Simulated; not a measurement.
# C (Fd-3m): H_i (antibonding, by C), q = 0

Wanted: the geometry of H_i (antibonding, by C) at charge 0 in C (Fd-3m), and the states that it brings. We take a cell of 128 host atoms with 1 H put in.

Calculated with an electronic-structure code; plane-wave PAW DFT, PBEsol; relaxation and single points of a defect supercell.

## 1. The structure

The cell holds 129 atoms: 128 C and 1 H. Cell: a = 9.901 Å, b = 9.901 Å, c = 9.901 Å, α = 60.0°, β = 60.0°, γ = 60.0°. It derives from C (space group Fd-3m). Nearest the centre at fractional (0.634, 0.455, 0.455): H129 at 0.00 Å, C85 at 1.08 Å, C84 at 1.54 Å, C78 at 1.54 Å, C86 at 1.54 Å, C109 at 1.71 Å, C115 at 1.71 Å, C117 at 1.71 Å.

The host's dielectric constants go in as inputs: 5.87 for the electrons alone, 5.87 with the ions, from a response run on this crystal (DFPT, PBEsol) at that run's own cell.

The relaxed host is scaled by −1.5 % along all axes; the dielectric constants are those of the unstrained host.

The cell's shortest repeat is 9.9 Å.

The run is spin-polarised, with the moment locked to 1 μB.

## 2. Geometry, PBEsol

Each atom starts 0.05 Å or so off its site in a random direction: a symmetric start keeps its symmetry, and would miss off-centre moves and Jahn–Teller distortions. Forces are taken at one point at (¼, ¼, ¼). The electron count is odd, so at least one spin is unpaired; this run locks the moment at 1 μB.

The input, q0_M1.relax/input.yaml:

```yaml
crystal:
  lattice:
    - [0.0, 1.75022772, 1.75022772]
    - [1.75022772, 0.0, 1.75022772]
    - [1.75022772, 1.75022772, 0.0]
  atoms:
    - { symbol: C, position: [0.0, 0.0, 0.0] }
    - { symbol: C, position: [0.25, 0.25, 0.25] }
  supercell: [4, 4, 4]
  defects:
    - { interstitial: { symbol: H, position: [0.633796, 0.455401, 0.455401] } }
basis:
  ecutwfc: 420
  xc_grid: 2
hamiltonian:
  xc: pbesol
  pseudopotentials: { kind: paw, paw: { folder: soft_1 }, xc_functional: pbe }
kpoints:
  mp_grid: { grid: [1, 1, 1], shift: [0.25, 0.25, 0.25] }
magnetization:
  spin_polarized: true
  initial_magnetization: 1
  spin_locking: { lock_magnetization: hard }
scf:
  occupations: { method: fixed }
  max_iter: 80
output:
  forces: true
  charged_corrections: { epsilon: 5.87, static_epsilon: 5.87 }
relax:
  f_tol: 0.02
  max_steps: 80
  random_displacement: { amplitude: 0.05, seed: 5262 }
checkpoint:
  write: "../q0_M1.relax.run"
  compress: false
  write_wavefunctions: true
  write_every: 100000
```

Started as:

```bash
$ dft run input.yaml --threads 4 --pin off --max-ram 7536MiB --backend cpu --events-out ev --progress --plain --runs-dir out
```

Numbers of over 12 decimals in the logs are rounded to 6 here.

The log of the run:

```text
[... repeated set-up lines and file paths are left out, and long positions are rounded to six places ...]
Engine: dft, aarch64-unknown-linux-gnu
Pseudopotentials: kind: paw
Pseudopotential: C, paw, valence charge 4, recommended cutoff 420 eV (normal), soft_1/C.paw
Pseudopotential: H, paw, valence charge 1, recommended cutoff 420 eV (normal), soft_1/H.paw
Functional definition: PBEsol
  exchange = pbesol_x
  correlation = pbesol_c
Crystal: 129 atoms, lattice volume = 686.268 Å³
Basis set: ecut = 420 eV, 13443 PW (Γ), exchange–correlation on 144×144×144 points (8 copies of the dense FFT grid, shifted against one another)
Bands: 386, of which v1, the nominal top of the filled ones, is band 257 counted from 1 (256 counted from 0)
Symmetry: 1 space group operations
k-points: 1
Non-local potential: C, projectors of the file, l = 0: 2, l = 1: 2, l = 2: 1
Non-local potential: H, projectors of the file, l = 0: 2, l = 1: 1
PAW form: soft (Blöchl's): semilocal exchange-correlation on the pseudo side does not see the compensation charge
PAW frozen core: C, regenerated for the run's functional, and the local potential with it (the file was generated under x = pbe(κ = 0.804, μ = 0.219515), c = pbe(β = 0.066725))
PAW one-centre angular grid: C, 110 points (default); XC on 64 Gauss nodes
PAW one-centre angular grid: H, 110 points (default); XC on 64 Gauss nodes
Initial density: superposition of atomic densities (chi_scale 0.1, normalization cell)
Starting moments: Σ|m| = 1 μB on 129 of 129 sites
Initial wavefunctions: pseudopotential atomic-orbital guess
Functional: x = pbesol(κ = 0.804, μ = 0.123457), c = pbesol(β = 0.046)
SCF iter   1: F=—  HF=-31611.399643 eV  |F-HF|=—  |Δ(HF+E_count)|=         —  Δρ=7.60e-2 (↑7.60e-2 ↓7.60e-2)  dr2=1.10e2  dr2_m=1.48e-1  M=1.000 μB ∫|m|=1.002 μB  β_m=0.30  ethr=3.10e-3  ⟨swp⟩=4.0  Hψ=2622  notcnv=0  defer=240
preconditioner: auto → Resta (q_TF=auto, 2.599 Å⁻¹)  ε∞=4.2  [insulator: Δε(μ)=1.252 eV  Ē_g=17.830 eV  n_scr=180 (ndim 8)  ℏωp=32.1 eV  f_vac=0.000  ε∞_Penn≈4.2]
spin=Collinear: Resta preconditioning applied to the charge; magnetization (m = ρ↑ − ρ↓) channel mixes plain (no charge-response kernel on spin).
SCF iter   2: F=—  HF=-31591.083122 eV  |F-HF|=—  |Δ(HF+E_count)|=    2.03e1  Δρ=5.50e-2 (↑5.50e-2 ↓5.50e-2)  dr2=5.83e1  dr2_m=8.42e-2  M=1.000 μB ∫|m|=1.008 μB  β_m=0.65  ethr=3.10e-3  ⟨swp⟩=3.0  Hψ=1309  notcnv=0  defer=247
SCF iter   3: F=—  HF=-31567.884884 eV  |F-HF|=—  |Δ(HF+E_count)|=    2.32e1  Δρ=3.95e-3 (↑3.95e-3 ↓3.93e-3)  dr2=1.64e-1  dr2_m=3.70e-4  M=1.000 μB ∫|m|=1.065 μB  β_m=0.82  ethr=3.10e-3  ⟨swp⟩=3.0  Hψ=1067  notcnv=0  defer=254
SCF iter   4: F=—  HF=-31568.036310 eV  |F-HF|=—  |Δ(HF+E_count)|=   1.51e-1  Δρ=1.08e-3 (↑1.08e-3 ↓1.08e-3)  dr2=1.61e-2  dr2_m=2.74e-5  M=1.000 μB ∫|m|=1.072 μB  β_m=0.91  ethr=3.20e-5  ⟨swp⟩=2.5  Hψ=1248  notcnv=0  defer=255
SCF iter   5: F=—  HF=-31568.047747 eV  |F-HF|=—  |Δ(HF+E_count)|=   1.14e-2  Δρ=2.16e-4 (↑2.16e-4 ↓2.14e-4)  dr2=1.15e-3  dr2_m=1.25e-6  M=1.000 μB ∫|m|=1.074 μB  β_m=0.81  ethr=3.13e-6  ⟨swp⟩=2.5  Hψ=1048  notcnv=0  defer=255
SCF iter   6: F=—  HF=-31568.047069 eV  |F-HF|=—  |Δ(HF+E_count)|=   6.78e-4  Δρ=4.40e-5 (↑4.40e-5 ↓4.10e-5)  dr2=1.64e-5  dr2_m=2.44e-7  M=1.000 μB ∫|m|=1.075 μB  β_m=0.90  ethr=2.24e-7  ⟨swp⟩=2.0  Hψ=1005  notcnv=0  defer=247
SCF iter   7: F=-31568.047093 eV  HF=-31568.047094 eV  |F-HF|=1.20e-6  |Δ(HF+E_count)|=   2.50e-5  Δρ=9.50e-6 (↑9.41e-6 ↓9.50e-6)  dr2=2.09e-6  dr2_m=6.14e-9  M=1.000 μB ∫|m|=1.075 μB  ethr=1.95e-9  ⟨swp⟩=3.0  Hψ=1806  notcnv=0
SCF 1 converged in 7 iterations: F = -31568.047093 eV  dr2 = 2.09e-6
  greatest PAW one-centre occupation: 0.676 electrons in one spin orbital (limit 2), on the C atom at site 53 (counted from 0), in its partial waves of l = 0
relax step   1: F+E_penalty+E_count = -31568.04709270 eV  Δ(F+E_penalty+E_count) = +0.000e0 eV  max|allowed force component| = 4.288e0 eV/Å  Δτ_max = 0.0000 Å  (7 SCF iters, dr2 threshold 1.00e-5 eV, accepted)
[... the SCF cycles and remarks between the steps are left out from here to the last step ...]
relax step   2: F+E_penalty+E_count = -31574.73988230 eV  Δ(F+E_penalty+E_count) = -6.693e0 eV  max|allowed force component| = 2.459e0 eV/Å  Δτ_max = 0.1032 Å  (5 SCF iters, dr2 threshold 1.00e-4 eV, accepted)
relax step   3: F+E_penalty+E_count = -31576.36121174 eV  Δ(F+E_penalty+E_count) = -1.621e0 eV  max|allowed force component| = 5.977e-1 eV/Å  Δτ_max = 0.2000 Å  (5 SCF iters, dr2 threshold 1.00e-4 eV, accepted)
relax step   4: F+E_penalty+E_count = -31576.49712470 eV  Δ(F+E_penalty+E_count) = -1.359e-1 eV  max|allowed force component| = 5.915e-2 eV/Å  Δτ_max = 0.1321 Å  (6 SCF iters, dr2 threshold 2.23e-5 eV, accepted)
relax step   5: F+E_penalty+E_count = -31576.49742961 eV  Δ(F+E_penalty+E_count) = -3.049e-4 eV  max|allowed force component| = 3.632e-2 eV/Å  Δτ_max = 0.0037 Å  (5 SCF iters, accepted)
SCF iter   1: F=—  HF=-31576.498385 eV  |F-HF|=—  |Δ(HF+E_count)|=         —  Δρ=9.13e-5 (↑9.13e-5 ↓7.77e-5)  dr2=8.61e-5  dr2_m=6.64e-6  M=1.000 μB ∫|m|=1.073 μB  β_m=0.30  ethr=2.13e-7  ⟨swp⟩=4.5  Hψ=1459  notcnv=0  defer=254
SCF iter   2: F=—  HF=-31576.497889 eV  |F-HF|=—  |Δ(HF+E_count)|=   4.96e-4  Δρ=6.55e-5 (↑6.55e-5 ↓5.52e-5)  dr2=4.21e-5  dr2_m=3.48e-6  M=1.000 μB ∫|m|=1.073 μB  β_m=0.65  ethr=1.68e-8  ⟨swp⟩=1.0  Hψ=788  notcnv=0  defer=244
SCF iter   3: F=—  HF=-31576.497878 eV  |F-HF|=—  |Δ(HF+E_count)|=   1.03e-5  Δρ=3.93e-6 (↑3.93e-6 ↓2.98e-6)  dr2=1.52e-7  dr2_m=1.19e-8  M=1.000 μB ∫|m|=1.073 μB  β_m=0.67  ethr=8.21e-9  ⟨swp⟩=2.0  Hψ=1039  notcnv=0  defer=244
SCF iter   4: F=-31576.497878 eV  HF=-31576.497878 eV  |F-HF|=6.04e-10  |Δ(HF+E_count)|=   1.88e-8  Δρ=1.16e-6 (↑1.16e-6 ↓9.56e-7)  dr2=1.40e-8  dr2_m=7.59e-10  M=1.000 μB ∫|m|=1.073 μB  ethr=1.95e-11  ⟨swp⟩=3.0  Hψ=1804  notcnv=0
SCF 6 converged in 4 iterations: F = -31576.497878 eV  dr2 = 1.40e-8
relax step   6: F+E_penalty+E_count = -31576.49787830 eV  Δ(F+E_penalty+E_count) = -4.487e-4 eV  max|allowed force component| = 3.698e-3 eV/Å  Δτ_max = 0.0023 Å  (4 SCF iters, accepted)
NSCF: frozen V_eff on 1 k-points
the band table was solved once a step of the walk had ended and its energy, with any forces and stress, was formed, with the checks that follow a solve (3725 applications of the Hamiltonian). They found nothing against the state; [...]
SCF converged after 4 iterations
Magnetization: 1.0000 μB (257.0000 up, 256.0000 down)
Absolute magnetization: 1.0750 μB (∫|ρ↑−ρ↓|, with the PAW one-centre terms)
Spin contamination: 0.0014 ħ² per cell (⟨S²⟩ above its minimum at these occupations)
Per-site moments (μB) at R_I (Å): [(5.7320030933169864e-5, 0.624899), (3.135003507565837e-5, 0.624902), (0.000296814, 0.624658), [... 126 left out ...]
Free energy (F): -31576.497878 eV
Harris-Foulkes:  -31576.497878 eV  (|F-HF|=6.04e-10)
Internal energy: -31576.497878 eV  (E = F + TS)
E sigma→0 (E₀):  -31576.497878 eV
Fermi energy:    16.423037 (↑ 16.423037, ↓ 14.180451) eV
--- Per-component energies (eV) ---
  E_band       = 2590.011328
  E_kinetic    = 11766.824908
  E_local      = -6742.185771  (includes V_loc(G=0)·N_el)
  E_nonlocal   = 2966.667683
  E_hartree    = 1617.763408
  E_xc         = -6140.537349
  E_vxc        = -7611.630391  (∫ρ·V_xc dr)
  E_paw        = -12319.625415  (= ΣΔE_a)
  E_vpaw       = -1025.193270  (= ΣTr[D̂ρ^β])
  E_aug_tail   = 0.001630  (compensation charges beyond the density's cutoff)
  E_ewald      = -22728.107835
  E_core_change = 2.700862  (= ΣΔE_core)
  E_smearing   = -0.000000  (= −TS)
  E_closure    = -0.000000  (closes the sum)
  Σ components = -31576.497878   (vs F -31576.497878, Δ=0.00e0)
--- Forces (eV/Å), atoms counted from 1 ---
  atom   1  C     -0.00123398     0.00088189     0.00037199
  atom   2  C      0.00017672    -0.00074845     0.00064840
  [... 75 atoms left out ...]
  atom  78  C      0.00077207    -0.00035857    -0.00085008
  [... 5 atoms left out ...]
  atom  84  C     -0.00059546    -0.00095839     0.00009867
  atom  85  C     -0.00218574    -0.00030192     0.00110844
  atom  86  C      0.00028383     0.00010338     0.00051960
  [... 21 atoms left out ...]
  atom 108  C     -0.00324931     0.00069875     0.00023287
  atom 109  C     -0.00109845    -0.00092311    -0.00257737
  atom 110  C      0.00000491     0.00302854     0.00078576
  [... 4 atoms left out ...]
  atom 115  C      0.00109652    -0.00178635    -0.00189197
  [... 1 atom left out ...]
  atom 117  C      0.00354318     0.00026125     0.00088955
  [... 11 atoms left out ...]
  atom 129  H      0.00158220    -0.00019519    -0.00011086
  max |Σ_I F_I| component: 2.71e-5 eV/Å
--- Band table (eV) ---
  k-point 0 ↑: bands = ["-7.8496", "-6.9592", "-6.4562", "-6.3167", [... 378 left out ...] "25.7206", "25.7207", "25.7494", "25.7494"]
  k-point 0 ↓: bands = ["-7.8253", "-6.9299", "-6.3896", "-6.3091", [... 378 left out ...] "25.7350", "25.7351", "25.7526", "25.7587"]
--- Relaxed structure (6 steps of the walk, 6 accepted, 0 SCFs on fresh bases) ---
  F+E_penalty+E_count = -31576.49787830 eV   max|allowed force component| = 3.698e-3 eV/Å
  atoms:
    - { symbol: C, position: [3.748985045130983e-5, -0.000420, 0.000589] }
    - { symbol: C, position: [0.062614, 0.062127, 0.063143] }
    [... 75 atoms left out ...]
    - { symbol: C, position: [0.560731, 0.310299, 0.565113] }
    [... 5 atoms left out ...]
    - { symbol: C, position: [0.560731, 0.564101, 0.311315] }
    - { symbol: C, position: [0.499108, 0.499915, 0.500933] }
    - { symbol: C, position: [0.560626, 0.564048, 0.565064] }
    [... 21 atoms left out ...]
    - { symbol: C, position: [0.814535, 0.310302, 0.311308] }
    - { symbol: C, position: [0.750350, 0.248692, 0.500921] }
    - { symbol: C, position: [0.814485, 0.310194, 0.565059] }
    [... 4 atoms left out ...]
    - { symbol: C, position: [0.750354, 0.499912, 0.249692] }
    [... 1 atom left out ...]
    - { symbol: C, position: [0.750317, 0.499870, 0.500886] }
    [... 11 atoms left out ...]
    - { symbol: H, position: [0.687311, 0.436844, 0.437859] }
```

It took 3.2 min on 4 threads of Arm Neoverse V1, shared host; peak memory 3.2 GiB; 12 min of CPU time.

Step by step:

```
step  energy less that of the first step (eV)  largest force component (eV/Å)
   1                                   0.0000                          4.2878
   2                                  -6.6928                          2.4588
   3                                  -8.3141                          0.5977
   4                                  -8.4500                          0.0591
   5                                  -8.4503                          0.0363
   6                                  -8.4508                          0.0037
```

The atoms that moved most (Å, from the sites as typed, ahead of the random displacement, the mean shift of all atoms taken out):

```
atom      dx      dy      dz  length
H129  -0.252   0.245   0.245   0.429
 C86   0.029  -0.002  -0.002   0.029
 C78   0.003  -0.001  -0.027   0.028
 C84   0.003  -0.027  -0.001   0.028
C110   0.002   0.025  -0.002   0.025
C116   0.002  -0.002   0.025   0.025
C108  -0.023  -0.001  -0.001   0.024
 C54   0.013  -0.011  -0.011   0.020
```

The largest force component ends at 0.0037 eV/Å, within the tolerance of 0.02 eV/Å. The energy fell by 8.45 eV, counted from the randomly displaced start.

Neighbours of H129 at the end:

```
atom  distance (Å)
C109         1.521
C115         1.521
 C85         1.521
C117         1.528
C108         1.772
 C78         1.772
 C84         1.772
C110         1.781
C116         1.781
 C86         1.781
```

(Part 1 of 2 ends here.)

[Logs are printed without paths, hosts, clocks, repeated set-up lines and the standing remarks that a program may print on its own settings, such as how far it seeks lower states.]

[Hosts, paths, dates, database ids (printed as entryN), source tags and the programs' standing remarks are cut or masked in the printed files.]

[A defect's name tells the site on which it was built; relaxed atoms can leave that site.]

[For some hosts the program warned that the k-mesh of the response run may be too coarse for force constants and the static dielectric constant; such warnings are not shown here.]
